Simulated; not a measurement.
# Formation energy and levels of the hydrogen on a lattice site H_O in Al2O3 (R-3c), part 2 of 2

Charge states of H_O in Al2O3 (R-3c), set against the band edges. Model: a cell of 80 host atoms with 1 O taken out and 1 H put in.

Place-levels on PBEsol runs: charge-transition levels and formation energies with image-charge correction and potential alignment at the atomic sites.

So far. Step 3 (Levels against the band edges, PBEsol): The host's formation energy from the elements is -3.094 eV per atom; it sets how far the chemical potentials can move.

### 3. Levels against the band edges, PBEsol (continued)

Limit set by the element alone; other compounds of these elements are not counted. Chemical potentials from the elements' reference states: O 0.00 eV, Al -7.73 eV, H 0.00 eV. Formation energy by charge state (O-rich; gap 6.03 eV):

| charge | at valence top (eV) | at conduction bottom (eV) | correction included (eV) |
| --- | --- | --- | --- |
| +2 | 2.42 | 14.48 | -0.07 |
| +1 | 2.42 | 8.45 | 0.12 |
| 0 | 8.18 | 8.18 | 0.00 |
| −1 | 14.12 | 8.09 | 0.32 |

| Fermi level (eV) | lowest formation energy (eV) |
| --- | --- |
| 0.00 | 2.42 |
| 0.55 | 2.97 |
| 1.10 | 3.51 |
| 1.64 | 4.06 |
| 2.19 | 4.61 |
| 2.74 | 5.16 |
| 3.29 | 5.71 |
| 3.84 | 6.26 |
| 4.39 | 6.81 |
| 4.93 | 7.35 |
| 5.48 | 7.90 |
| 6.03 | 8.09 |

### 4. The same at the relaxations' own k-points

The relaxations' own energies give the levels at their sampling, for comparison.

The input, levels.relax_mesh.yaml:

```yaml
host:
  run: host.relax.run
states: [qm1.relax.run, q0_M1.relax.run, qp1.relax.run, qp2_M1.relax.run]
chemical_potentials:
  O:
    energy: -558.282649
    dataset: "<sha256 of the dataset>"
  H:
    energy: -15.609288
    dataset: "<sha256 of the dataset>"
```

On the command line:

```
dft place-levels levels.relax_mesh.yaml -- --threads 8 --pin off --max-ram 22609MiB
```

Output:

```text
[...]
(+1/0) 5.752 eV above the valence edge, 0.276 eV under the conduction edge
(0/-1) 5.884 eV above the valence edge, 0.144 eV under the conduction edge
formation energy of charge +2: +2.359 eV with the Fermi level at the valence edge
formation energy of charge +1: +2.359 eV with the Fermi level at the valence edge
formation energy of charge 0: +8.111 eV with the Fermi level at the valence edge
formation energy of charge -1: +13.995 eV with the Fermi level at the valence edge
  edges by pbesol, gap 6.028 eV; the host is sampled to repeats of 9.55 Å
[... the lines on each state left out ...]
```

It took 0.12 s on 8 threads of Arm Neoverse V2, shared host.

Levels between neighbouring charges, in eV above the valence top:

|  | gap (eV) | (+2/+1) | (+1/0) | (0/−1) |
| --- | --- | --- | --- | --- |
| one point at (¼, ¼, ¼) | 6.03 | 0.00 | 5.75 | 5.88 |
| a 2×2×2 shifted mesh | 6.03 | 0.00 | 5.76 | 5.94 |

Going from one point at (¼, ¼, ¼) to a 2×2×2 shifted mesh moves the levels that carry no band-filling term by up to 0.05 eV and formation energies against the elements by up to 0.12 eV; band-filling terms, which differ between samplings, are in these energies.

### 5. A changed set-up

In this try the input is made faulty on purpose, to show what that does.

A choice is tested by changing it alone.

levels.try0.yaml is levels.point.yaml with these lines changed:

```diff
-epsilon: [3.3, 3.3, 3.26]
-static_epsilon: [9.72, 9.72, 11.81]
+epsilon: 1.0001
+static_epsilon: 1.0001
```

On the command line:

```
dft place-levels levels.try0.yaml -- --threads 8 --pin off --max-ram 22609MiB
```

Output:

```text
[...]
(+1/0) 4.341 eV above the valence edge, 1.688 eV under the conduction edge
(0/-1) 6.511 eV above the valence edge (+7.362 eV without the band-filling correction), in the conduction band
formation energy of charge +2: +3.838 eV with the Fermi level at the valence edge
formation energy of charge +1: +3.838 eV with the Fermi level at the valence edge
formation energy of charge 0: +8.179 eV with the Fermi level at the valence edge
formation energy of charge -1: +14.690 eV with the Fermi level at the valence edge
vertical -1 to 0: no energy, since no alignment is typed
vertical +1 to 0: no energy, since no alignment is typed
vertical +2 to 0: no energy, since no alignment is typed
  edges by pbesol, gap 6.030 eV; the host is sampled to repeats of 19.10 Å
[... the lines on each state left out ...]
```

The job ended after 0.42 s (8 threads of Arm Neoverse V2, shared host).

The change: no screening of the image charge.

Levels in eV above the valence top; the changed ones are not the defect's:

|  | gap (eV) | (+2/+1) | (+1/0) | (0/−1) |
| --- | --- | --- | --- | --- |
| changed | 6.03 | 0.00 | 4.34 | 6.51 |
| as set up | 6.03 | 0.00 | 5.76 | 5.94 |

The largest shift is 1.42 eV, band-filling terms included.

### 6. Results

```yaml
gap_of_the_host: 6.03 eV (PBEsol)
level_plus_2_plus_1: 0.00 eV above the valence top (-0.51 eV above the valence top without the band-filling term)
level_plus_1_over_0: 5.76 eV above the valence top
level_0_minus_1: 5.94 eV above the valence top
lowest_of_the_charges_placed_just_above_the_valence_top_0p02_ev: +1
lowest_of_the_charges_placed_just_below_the_conduction_bottom_0p02_ev: −1
lowest_formation_energy_at_mid_gap_of_the_charges_run_al_rich: 0.28 eV
lowest_formation_energy_at_mid_gap_of_the_charges_run_o_rich: 5.43 eV
```

What this shows: Of the charges placed (−1, 0, +1 and +2), the lowest changes at 5.76 eV (+1/0) and 5.94 eV (0/−1) above the valence top, in a gap of 6.03 eV. (0/−1) lies nearer to a band edge than the share of the finite-size correction in it (0.32 eV), and that correction holds for a localised charge alone. (0/−1) lies 0.09 eV from a band edge, less than the doubt on such levels. Charges below −1 were not placed, so these runs say nothing of levels that involve them. States placed: +2 at 1 μB; +1 at 0 μB; 0 at 1 μB; −1 at 0 μB. Other spin states or structures, where not listed, weren't placed. The program finds carriers beyond a band edge of the host and adds a band-filling term at charge +2 (-0.51 eV); steps to such a charge show no bound level, and a defect level inside a band would be read the same way. H is taken at its element; compounds, which aren't counted here, bound the chemical potentials and would shift these formation energies. Going from one point at (¼, ¼, ¼) to a 2×2×2 shifted mesh moves the levels that carry no band-filling term by up to 0.05 eV and formation energies against the elements by up to 0.12 eV; band-filling terms, which differ between samplings, are in these energies. Keep in mind: PBEsol makes the gap too small and tends to spread out bound carriers; where a gas molecule sets a chemical potential or the host's formation energy, its binding is uncorrected; force components of up to 0.13 eV/Å remain in a run at the final settings.

Calculation against experiment:

```
                                                                                                 quantity  measured           PBEsol
band gap (least gap of the host; the measured gap is an optical one, which needn't be the least gap) (eV)       8.7  6.03 (-2.67 eV)
```

Measured values from pmc:5906618 (2018).

**Verdict.** The band gap is off by -2.67 eV: a clear miss. Local and semilocal functionals usually give gaps below the measured ones. An optical gap can lie under the band gap by the exciton's binding. Zero-point and thermal motion shift the measured gap.

[Logs are printed without paths, hosts, clocks, repeated set-up lines and the standing remarks that a program may print on its own settings, such as how far it seeks lower states.]

[Hosts, paths, dates, database ids (printed as entryN), source tags and the programs' standing remarks are cut or masked in the printed files.]

[Where a table of states has a column of steps, it counts the stored structures, which are thinned; the runs took as many ionic steps or more.]

[A defect's name tells the site on which it was built; relaxed atoms can leave that site.]

[For some hosts the program warned that the k-mesh of the response run may be too coarse for force constants and the static dielectric constant; such warnings are not shown here.]
